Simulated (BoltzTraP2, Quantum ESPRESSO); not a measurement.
# NiO2: deformation potentials from strained cells

Aim: how do the band edges of NiO2 move and split under small strains? The cell was relaxed beforehand at this level; its volume lies 2.4 % over that of the starting entry.

Main program and level: Quantum ESPRESSO 7.5; DFT PBEsol, scalar-relativistic, plane waves, PseudoDojo norm-conserving pseudopotentials.

## Step 1: Set-up

It takes space group P-3m1 (No. 164, trigonal). The conventional cell has a = 2.785 Å, b = 2.785 Å, c = 4.777 Å, α = 90.00°, β = 90.00°, γ = 120.00°. Nearest to Ni lie 6 O at 1.86 Å. Nearest to O lie 3 Ni at 1.86 Å. Farther neighbours and most contacts between anions are not listed.

Coordinates:

```cif
data_structure
_symmetry_space_group_name_H-M 'P-3m1'
_symmetry_Int_Tables_number 164
_cell_length_a 2.7852
_cell_length_b 2.7852
_cell_length_c 4.7773
_cell_angle_alpha 90.000
_cell_angle_beta 90.000
_cell_angle_gamma 120.000
_cell_volume 32.09
loop_
_atom_site_label
_atom_site_type_symbol
_atom_site_symmetry_multiplicity
_atom_site_Wyckoff_symbol
_atom_site_fract_x
_atom_site_fract_y
_atom_site_fract_z
_atom_site_occupancy
Ni1 Ni 1 b 0.00000 0.00000 0.50000 1
O1 O 2 d 0.66667 0.33333 0.69483 1
```

## Step 2: Ground state

The self-consistent density of the unstrained cell, on which its band runs build.

scf.in reads:

```
 &control
    calculation='scf',
    prefix='x',
    outdir='./tmp',
    pseudo_dir='./pseudo',
    tprnfor=.true.,
    tstress=.true.,
 /
 &system
    ibrav=0,
    nat=3,
    ntyp=2,
    ecutwfc=98.0,
    occupations='fixed',
    nbnd=17,
 /
 &electrons
    conv_thr=1.0d-12,
    mixing_beta=0.7,
    electron_maxstep=100,
 /
ATOMIC_SPECIES
 Ni     58.6934  Ni.upf
 O      15.9990  O.upf
CELL_PARAMETERS angstrom
     2.785240992    0.000000000    0.000000000
    -1.392620497    2.412089455    0.000000000
     0.000000000    0.000000000    4.777265325
ATOMIC_POSITIONS crystal
 Ni     0.000000000   0.000000000   0.500000000
 O      0.666666667   0.333333333   0.694833100
 O      0.333333333   0.666666667   0.305166900
K_POINTS automatic
 12 12 6 0 0 0
```

The run is started by

```console
$ OMP_NUM_THREADS=1 mpirun -n 4 pw.x -nk 4 -in scf.in > scf.out
```

Output:

```text
Program PWSCF v.7.5

     This program is part of the open-source Quantum ESPRESSO suite
     for quantum simulation of materials; please cite
         "P. Giannozzi et al., J. Phys.:Condens. Matter 21 395502 (2009);
         "P. Giannozzi et al., J. Phys.:Condens. Matter 29 465901 (2017);
         "P. Giannozzi et al., J. Chem. Phys. 152 154105 (2020);
     in publications or presentations arising from this work. More details at

     Message from routine setup:
[...]
Total force =     0.000008     Total SCF correction =     0.000000

     Computing stress (Cartesian axis) and pressure

          total   stress  (Ry/bohr**3)                   (kbar)     P=        0.47
   0.00000101   0.00000000   0.00000000            0.15        0.00        0.00
   0.00000000   0.00000101  -0.00000000            0.00        0.15       -0.00
   0.00000000  -0.00000000   0.00000753            0.00       -0.00        1.11

     Writing all to output data dir ./tmp/x.save/ :
     XML data file, charge density, pseudopotentials, collected wavefunctions

   JOB DONE.
[key lines of the parts left out:]
!    total energy              =    -401.07918260 Ry
convergence has been achieved in  13 iterations
```

Run time: 24 s. Hardware: 4 MPI ranks of Arm Neoverse V2, shared host; peak memory 0.09 GiB; 97 s of CPU time.

This run has no spin polarisation, although Ni can carry a moment.

This step gave:

- free energy: -5456.9603 eV
- energy per atom: -1818.9868 eV
- volume per atom: 10.70 Å³
- pressure: 0.04700 GPa
- gap on the ground-state mesh: 0.9319 eV

At this level the gap is 0.93 eV on the k-mesh of the self-consistent run, which can miss the band edges.

## Step 3: Curvature at the band edges

The curvature is taken from levels at small steps around each extremum, in 13 directions and at two step lengths.

bands.in reads:

```
 &control
  verbosity = 'high'
    calculation='bands',
    prefix='x',
    outdir='./tmp',
    pseudo_dir='./pseudo',
 /
 &system
  nbnd = 24
    ibrav=0,
    nat=3,
    ntyp=2,
    ecutwfc=98.0,
    occupations='fixed',
 /
 &electrons
  diago_full_acc = .true.
  diago_thr_init = 1.0d-9
    conv_thr=1.0d-12,
    mixing_beta=0.7,
    electron_maxstep=100,
 /
ATOMIC_SPECIES
 Ni     58.6934  Ni.upf
 O      15.9990  O.upf
CELL_PARAMETERS angstrom
     2.785240992    0.000000000    0.000000000
    -1.392620497    2.412089455    0.000000000
     0.000000000    0.000000000    4.777265325
ATOMIC_POSITIONS crystal
 Ni     0.000000000   0.000000000   0.500000000
 O      0.666666667   0.333333333   0.694833100
 O      0.333333333   0.666666667   0.305166900
K_POINTS crystal
 159
   0.000000000  0.275806712 -0.304875048 1
   0.017731395  0.266941014 -0.304875048 1
   0.000000000  0.291162550 -0.304875048 1
   0.000000000  0.275806712 -0.274462032 1
   0.012537990  0.280395934 -0.304875048 1
   0.012537990  0.258679499 -0.304875048 1
   0.012537990  0.269537717 -0.283369798 1
   0.012537990  0.269537717 -0.326380297 1
      [... 151 more points cut here ...]
```

The run is started by

```console
$ OMP_NUM_THREADS=1 mpirun -n 4 pw.x -nk 4 -in bands.in > bands.out
```

Output:

```text
[banner, memory and clock lines left out]
Program PWSCF v.7.5

     Atomic positions and unit cell read from directory:
     ./tmp/x.save/

     Message from routine setup:
     using ibrav=0 with symmetry is DISCOURAGED, use correct ibrav instead

     G-vector sticks info

     bravais-lattice index     =            0
     lattice parameter (alat)  =       5.2633  a.u.
     unit-cell volume          =     216.5869 (a.u.)^3
     number of atoms/cell      =            3
     number of atomic types    =            2
     number of electrons       =        30.00
[...]
9.0130  17.7724  19.4915  21.9512  23.2096  24.9652  26.6274  28.1952

          k = 0.0177 0.3185-0.1777 (  3541 PWs)   bands (ev):

[...]
k = 0.0000 0.3362-0.1777 (  3543 PWs)   bands (ev):

[...]
k = 0.0000 0.3185-0.1600 (  3540 PWs)   bands (ev):

[...]
[... levels at further points cut ...]
          k = 0.0205 0.1185-0.3014 (  3550 PWs)   bands (ev):

[...]
1.8313   4.3682   4.5515   5.3176   5.7033   6.0495   7.0546   8.9159
     9.1961  16.8784  17.2828  20.7217  25.6944  27.0721  27.9537  28.3749

     XML data file, pseudopotentials, collected wavefunctions
```

Run time: 19 s. Hardware: 4 MPI ranks; peak memory 0.09 GiB.

Numbers from this step:

| Item | Value |
| --- | --- |
| gap | 0.8886 eV |
| least direct gap at the extrema | 1.219 eV |

Principal masses from central differences at 0.008 and 0.03 1/Å; none where several bands meet, where no mass tensor could be fitted or where the gap at the point is too small for a parabola; 0.04 and 0.08 1/Å away from Γ, where the plane-wave count jumps with k. Band extrema:

```csv
band,point,k1,k2,k3,valleys in the zone,degeneracy,E - E_VBM (eV),direct gap there (eV),m1 (m_e),m2 (m_e),m3 (m_e),DOS mass of one valley (m_e),conductivity mass (m_e),non-parabolicity (1/eV)
conduction,"(0,0.28,-0.3)",0,0.2758,-0.3049,6,1,0.8886,1.219,0.576,1.5,1.59,1.11,0.989,-
conduction,Γ-K 0.87,0.2906,0.2906,0,6,1,1.295,1.84,1.03,6.92,7.75,3.81,2.41,-
valence,"(0,0.12,-0.48)",0,0.1204,-0.4818,6,1,0,1.745,-,-,-,-,-,-
```

The refined gap is 0.889 eV, 43 meV under the value on the ground-state mesh, which misses an extremum.

## Step 4: Ground state of the strained cell: uniform, +1 %

Uniform scaling of the cell gives the volume potentials and the stiffness against it.

The cell differs from the one that the last finished run ended in (a 2.785 → 2.813 Å, b 2.785 → 2.813 Å, c 4.777 → 4.825 Å).

relax.in reads:

```
 &control
    calculation='relax',
    prefix='x',
    outdir='./tmp',
    pseudo_dir='./pseudo',
    tprnfor=.true.,
    tstress=.true.,
    forc_conv_thr=2.0d-05,
    etot_conv_thr=1.0d-07,
    nstep=40,
 /
 &system
    ibrav=0,
    nat=3,
    ntyp=2,
    ecutwfc=98.0,
    occupations='fixed',
    nbnd=17,
 /
 &electrons
    conv_thr=1.0d-10,
    mixing_beta=0.7,
    electron_maxstep=100,
 /
 &ions
 /
ATOMIC_SPECIES
 Ni     58.6934  Ni.upf
 O      15.9990  O.upf
CELL_PARAMETERS angstrom
     2.813093402    0.000000000    0.000000000
    -1.406546702    2.436210349    0.000000000
     0.000000000    0.000000000    4.825037978
ATOMIC_POSITIONS crystal
 Ni     0.000000000   0.000000000   0.500000000
 O      0.666666667   0.333333333   0.694833100
 O      0.333333333   0.666666667   0.305166900
K_POINTS automatic
 9 9 4 0 0 0
```

The run is started by

```console
$ OMP_NUM_THREADS=1 mpirun -n 4 pw.x -nk 4 -in relax.in > relax.out
```

Output:

```text
[banner, memory and clock lines left out]
Program PWSCF v.7.5

     Message from routine setup:
     using ibrav=0 with symmetry is DISCOURAGED, use correct ibrav instead

     G-vector sticks info

     bravais-lattice index     =            0
     lattice parameter (alat)  =       5.3160  a.u.
     unit-cell volume          =     223.1497 (a.u.)^3
     number of atoms/cell      =            3
     number of atomic types    =            2
     number of electrons       =        30.00
[...]
bfgs converged in   5 scf cycles and   4 bfgs steps
     (criteria: energy <  1.0E-07 Ry, force <  2.0E-05 Ry/Bohr)

     End of BFGS Geometry Optimization

     Final energy             =    -401.0786219547 Ry

     File ./tmp/x.bfgs deleted, as requested
Begin final coordinates

ATOMIC_POSITIONS (crystal)
[...]
O                0.6666666670        0.3333333330        0.6902525916
O                0.3333333330        0.6666666670        0.3097474084
End final coordinates

     XML data file, charge density, pseudopotentials, collected wavefunctions
[key lines of the parts left out:]
!    total energy              =    -401.07862195 Ry
convergence has been achieved in   5 iterations
```

Elapsed: 35 s, on 4 MPI ranks; peak memory 0.16 GiB.

The steps of the relaxation:

```csv
step,energy less that of the first step (eV),largest force (eV/Å)
1,0.0000,0.4047
2,-0.0055,0.2542
3,-0.0086,0.0858
4,-0.0090,0.0011
5,-0.0090,0.0000
```

The atoms that moved most (Å):

```csv
atom,dx,dy,dz,length
O2,0.000,0.000,-0.022,0.022
O3,0.000,0.000,0.022,0.022
```

Final coordinates:

```
CELL_PARAMETERS angstrom
2.81309 0.00000 0.00000
-1.40655 2.43621 0.00000
0.00000 0.00000 4.82504
ATOMIC_POSITIONS crystal
Ni 0.00000 0.00000 0.50000
O 0.66667 0.33333 0.69025
O 0.33333 0.66667 0.30975
```

A gap read on the k-mesh alone can miss the band edges.

The relaxation ends 3.0 meV an atom lower, with a largest force of 1.8e-5 eV/Å.

## Step 5: Strained cell: uniform, +1 %

The levels at the band extrema in this cell.

bands.in reads:

```
 &control
  verbosity = 'high'
    calculation='bands',
    prefix='x',
    outdir='./tmp',
    pseudo_dir='./pseudo',
 /
 &system
  nbnd = 21
    ibrav=0,
    nat=3,
    ntyp=2,
    ecutwfc=98.0,
    occupations='fixed',
 /
 &electrons
  diago_full_acc = .true.
  diago_thr_init = 1.0d-9
    conv_thr=1.0d-10,
    mixing_beta=0.7,
    electron_maxstep=100,
 /
 ATOMIC_SPECIES
 Ni     58.6934  Ni.upf
 O      15.9990  O.upf
CELL_PARAMETERS angstrom
     2.813093402    0.000000000    0.000000000
    -1.406546702    2.436210349    0.000000000
     0.000000000    0.000000000    4.825037978
ATOMIC_POSITIONS crystal
 Ni     0.000000000   0.000000000   0.500000000
 O      0.666666667   0.333333333   0.690252592
 O      0.333333333   0.666666667   0.309747408
K_POINTS crystal
 9
  -0.275806712  0.275806712  0.304875048 1
   0.000000000 -0.275806712  0.304875048 1
  -0.275806712  0.000000000 -0.304875048 1
   0.418813460  0.290593270  0.000000000 1
  -0.290593270 -0.290593270  0.000000000 1
  -0.290593270 -0.418813460  0.000000000 1
  -0.120380138  0.120380138  0.481811939 1
   0.000000000 -0.120380138  0.481811939 1
  -0.120380138  0.000000000 -0.481811939 1
```

The run is started by

```console
$ OMP_NUM_THREADS=1 mpirun -n 4 pw.x -nk 4 -in bands.in > bands.out
```

Output:

```text
[banner, memory and clock lines left out]
Program PWSCF v.7.5

     Atomic positions and unit cell read from directory:
     ./tmp/x.save/

     Message from routine setup:
     using ibrav=0 with symmetry is DISCOURAGED, use correct ibrav instead

     G-vector sticks info

     bravais-lattice index     =            0
     lattice parameter (alat)  =       5.3160  a.u.
     unit-cell volume          =     223.1497 (a.u.)^3
     number of atoms/cell      =            3
     number of atomic types    =            2
     number of electrons       =        30.00
[...]
8.5663  17.0965  18.8922  21.3114  22.6475

          k =-0.2758-0.1592-0.1777 (  3652 PWs)   bands (ev):

[...]
8.5663  17.0965  18.8922  21.3114  22.6475

          k = 0.4188 0.5774 0.0000 (  3662 PWs)   bands (ev):

[...]
7.9975  19.7784  20.9021  21.7252  21.9114

     [... levels at further points cut ...]
          k =-0.1204-0.0695-0.2809 (  3664 PWs)   bands (ev):

   -97.3561 -57.9530 -57.9479 -57.6335 -12.8464 -10.6170   0.7264   0.9662
     1.5589   3.8234   4.1067   5.0271   5.3026   5.6529   6.6399   8.3578
     8.7138  16.3006  16.7977  20.2497  24.6948

     XML data file, pseudopotentials, collected wavefunctions
```

The job ended after 2 s (4 MPI ranks; peak memory 0.16 GiB).

From the highest filled level of the list; bands 1 to 15 are filled. Levels at the listed points:

```csv
k1,k2,k3,band 13 (eV),band 14 (eV),band 15 (eV),band 16 (eV),band 17 (eV),band 18 (eV)
-0.2758,0.2758,0.3049,-0.9689,-0.8979,-0.348,0.8622,1.926,10.46
0,-0.2758,0.3049,-0.9689,-0.8979,-0.348,0.8622,1.926,10.46
-0.2758,0,-0.3049,-0.9689,-0.8979,-0.348,0.8622,1.926,10.46
0.4188,0.2906,0,-1.756,-1.004,-0.5576,1.283,1.358,13.14
-0.2906,-0.2906,0,-1.756,-1.004,-0.5576,1.283,1.358,13.14
-0.2906,-0.4188,0,-1.756,-1.004,-0.5576,1.283,1.358,13.14
-0.1204,0.1204,0.4818,-1.337,-0.9871,0,1.718,2.074,9.661
0,-0.1204,0.4818,-1.337,-0.9871,0,1.718,2.074,9.661
-0.1204,0,-0.4818,-1.337,-0.9871,0,1.718,2.074,9.661
```

## Step 6: Ground state of the strained cell: uniform, -1 %

The opposite sign, so that central differences cancel the even orders.

The cell differs from the one that the last finished run ended in (a 2.813 → 2.757 Å, b 2.813 → 2.757 Å, c 4.825 → 4.729 Å).

relax.in, as its differences from that of step 4:

```diff
@@ -30,5 +30,5 @@
 CELL_PARAMETERS angstrom
-     2.813093402    0.000000000    0.000000000
-    -1.406546702    2.436210349    0.000000000
-     0.000000000    0.000000000    4.825037978
+     2.757388582    0.000000000    0.000000000
+    -1.378694292    2.387968560    0.000000000
+     0.000000000    0.000000000    4.729492672
 ATOMIC_POSITIONS crystal
```

The run is started by

```console
$ OMP_NUM_THREADS=1 mpirun -n 4 pw.x -nk 4 -in relax.in > relax.out
```

Output:

```text
[banner, memory and clock lines left out]
Program PWSCF v.7.5

     Message from routine setup:
     using ibrav=0 with symmetry is DISCOURAGED, use correct ibrav instead

     G-vector sticks info

     bravais-lattice index     =            0
     lattice parameter (alat)  =       5.2107  a.u.
     unit-cell volume          =     210.1540 (a.u.)^3
     number of atoms/cell      =            3
     number of atomic types    =            2
     number of electrons       =        30.00
[...]
bfgs converged in   5 scf cycles and   4 bfgs steps
     (criteria: energy <  1.0E-07 Ry, force <  2.0E-05 Ry/Bohr)

     End of BFGS Geometry Optimization

     Final energy             =    -401.0785351624 Ry

     File ./tmp/x.bfgs deleted, as requested
Begin final coordinates

ATOMIC_POSITIONS (crystal)
[...]
O                0.6666666670        0.3333333330        0.6995236046
O                0.3333333330        0.6666666670        0.3004763954
End final coordinates

     XML data file, charge density, pseudopotentials, collected wavefunctions
[key lines of the parts left out:]
!    total energy              =    -401.07853516 Ry
convergence has been achieved in   4 iterations
```

Run time: 34 s. Hardware: 4 MPI ranks; peak memory 0.16 GiB; 2.2 min of CPU time.

The steps of the relaxation:

```csv
step,energy less that of the first step (eV),largest force (eV/Å)
1,0.0000,0.4486
2,-0.0065,0.2596
3,-0.0097,0.0558
4,-0.0099,0.0008
5,-0.0099,0.0005
```

The atoms that moved most (Å):

```csv
atom,dx,dy,dz,length
O2,0.000,0.000,0.022,0.022
O3,0.000,0.000,-0.022,0.022
```

The relaxed structure:

```
Ni O
1.0
     2.75739    0.00000    0.00000
    -1.37869    2.38797    0.00000
     0.00000    0.00000    4.72949
Ni O
1 2
Direct
  0.00000 0.00000 0.50000
  0.66667 0.33333 0.69952
  0.33333 0.66667 0.30048
```

The relaxation ends 3.3 meV an atom lower, with a largest force of 4.5e-4 eV/Å.

## Step 7: Strained cell: uniform, -1 %

bands.in, as its differences from that of step 5:

```diff
@@ -26,9 +26,9 @@
 CELL_PARAMETERS angstrom
-     2.813093402    0.000000000    0.000000000
-    -1.406546702    2.436210349    0.000000000
-     0.000000000    0.000000000    4.825037978
+     2.757388582    0.000000000    0.000000000
+    -1.378694292    2.387968560    0.000000000
+     0.000000000    0.000000000    4.729492672
 ATOMIC_POSITIONS crystal
  Ni     0.000000000   0.000000000   0.500000000
- O      0.666666667   0.333333333   0.690252592
- O      0.333333333   0.666666667   0.309747408
+ O      0.666666667   0.333333333   0.699523605
+ O      0.333333333   0.666666667   0.300476395
 K_POINTS crystal
```

The run is started by

```console
$ OMP_NUM_THREADS=1 mpirun -n 4 pw.x -nk 4 -in bands.in > bands.out
```

Output:

```text
[banner, memory and clock lines left out]
Program PWSCF v.7.5

     Atomic positions and unit cell read from directory:
     ./tmp/x.save/

     Message from routine setup:
     using ibrav=0 with symmetry is DISCOURAGED, use correct ibrav instead

     G-vector sticks info

     bravais-lattice index     =            0
     lattice parameter (alat)  =       5.2107  a.u.
     unit-cell volume          =     210.1540 (a.u.)^3
     number of atoms/cell      =            3
     number of atomic types    =            2
     number of electrons       =        30.00
[...]
9.4765  18.4786  20.1017  22.6100  23.8033

          k =-0.2758-0.1592-0.1777 (  3438 PWs)   bands (ev):

[...]
9.4765  18.4786  20.1017  22.6100  23.8033

          k = 0.4188 0.5774 0.0000 (  3438 PWs)   bands (ev):

[...]
8.9448  21.1117  22.1740  22.8829  22.9622

     [... levels at further points cut ...]
          k =-0.1204-0.0695-0.2809 (  3444 PWs)   bands (ev):

   -96.5588 -57.1341 -57.1277 -56.8898 -12.1454  -9.9905   1.5053   1.7940
     2.2080   4.6020   4.8925   5.7444   6.1234   6.5622   7.4973   9.2673
     9.6436  17.6965  18.0337  21.4934  26.1584

     XML data file, pseudopotentials, collected wavefunctions
```

Wall time 1.9 s (4 MPI ranks); peak memory 0.16 GiB.

From the highest filled level of the list; bands 1 to 15 are filled. Levels at the listed points:

```csv
k1,k2,k3,band 13 (eV),band 14 (eV),band 15 (eV),band 16 (eV),band 17 (eV),band 18 (eV)
-0.2758,0.2758,0.3049,-1.045,-0.9015,-0.309,0.9134,1.979,10.98
0,-0.2758,0.3049,-1.045,-0.9015,-0.309,0.9134,1.979,10.98
-0.2758,0,-0.3049,-1.045,-0.9015,-0.309,0.9134,1.979,10.98
0.4188,0.2906,0,-1.761,-0.9986,-0.5305,1.304,1.448,13.61
-0.2906,-0.2906,0,-1.761,-0.9986,-0.5305,1.304,1.448,13.61
-0.2906,-0.4188,0,-1.761,-0.9986,-0.5305,1.304,1.448,13.61
-0.1204,0.1204,0.4818,-1.374,-0.9351,0,1.77,2.146,10.2
0,-0.1204,0.4818,-1.374,-0.9351,0,1.77,2.146,10.2
-0.1204,0,-0.4818,-1.374,-0.9351,0,1.77,2.146,10.2
```

(Part 1 of 3 ends here.)

[Launcher and loader lines and one remark on files are left out of these logs.]

[Logs are printed without paths, hosts, clocks, repeated set-up lines and the standing remarks that a program may print on its own settings, such as how far it seeks lower states.]

[Hosts, paths, dates, database ids (printed as entryN), source tags and the programs' standing remarks are cut or masked in the printed files.]
